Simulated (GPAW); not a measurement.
# A resonance of the F K edge of NaHF2 (R-3m) against bond length

The cell was scaled uniformly, with the atoms at fixed fractional places, and the F K spectrum of atom 2 (1 H at 1.13 Å and 3 Na at 2.32 Å (distorted tetrahedral, site symmetry 3m) at V × 1) was computed each time (GPAW, LDA, full core hole (charged cell), 16-atom cell with 6.1 Å between holes, 4×4×4 k points, dipole transitions, Gaussian full width 0.9 eV up to 4 eV, rising linearly to 3.5 eV at 25 eV). One of the maxima over 12 eV that can be followed through the series is drawn at random; its energy counts from each run's own zero, the lowest empty level, and is refined by a parabola through three grid points.

| volume | nearest distance R (Å) | maximum (eV) |
| --- | --- | --- |
| V × 0.94 | 1.110 | ? |
| V × 0.97 | 1.122 | 17.53 |
| V × 1 | 1.133 | 17.25 |
| V × 1.09 | 1.166 | 16.49 |

A scattering resonance should follow E = a + b/R². Fit this to the given rows and predict the maximum at V × 0.94.

With x = 1/R²: 0.79435, 0.77900 and 0.73553 Å⁻², mean 0.76963; the mean of E is 17.090 eV. Σ(x − x̄)(E − Ē) = 0.03284 and Σ(x − x̄)² = 0.001862, so b = 17.6 eV Å² and a = 17.090 − 17.6 × 0.76963 = 3.52 eV. The line passes the given rows within 0.01 eV. At R = 1.110 Å, x = 0.81162 and E = 17.83 eV. The run gives 17.83 eV: the extrapolation misses by +0.00 eV, against a total move of 1.34 eV over the series. The offset a shouldn't be read as the rule's energy origin: the zero itself moves with volume. Over so small a range of R any smooth trend fits this form. The holes are only 6.1 Å apart, so the shape is probably not converged with cell size; no larger cell was run here. The mesh is coarse (0.28 Å⁻¹ between points), so small maxima may be mesh ripples.

Wall times in the study that this comes from, which may hold more runs than are used here (GPAW, LDA, NaHF2, cutoff 500 eV), all on 2 MPI ranks of Arm Neoverse V2, shared host:

| run | atoms | k-mesh | spectrum's k-mesh | empty bands | core hole | wall time |
| --- | --- | --- | --- | --- | --- | --- |
| SCF | 4 | 8×8×8 | – | – | – | 42 s |
| core-level spectrum | 16 | 3×3×3 | 4×4×4 | 117 | FCH | 3.4 min |
| core-level spectrum | 16 | 4×4×4 | 4×4×4 | 110 | FCH | 3.6 min |
| core-level spectrum | 16 | 4×4×4 | 4×4×4 | 113 | FCH | 3.8 min |
| core-level spectrum | 16 | 3×3×3 | 4×4×4 | 127 | FCH | 5.7 min |

[Hosts, paths, dates, database ids (printed as entryN), source tags and the programs' standing remarks are cut or masked in the printed files.]

[Lists of maxima count a maximum above −3 eV only where it reaches 4 % of the highest in the window and stands out from its surroundings by 2 % of it (1.5 % where it reaches 55 %); shoulders and weaker maxima are passed over, and of the rest the first, up to two pre-edge ones and the few strongest are named.]
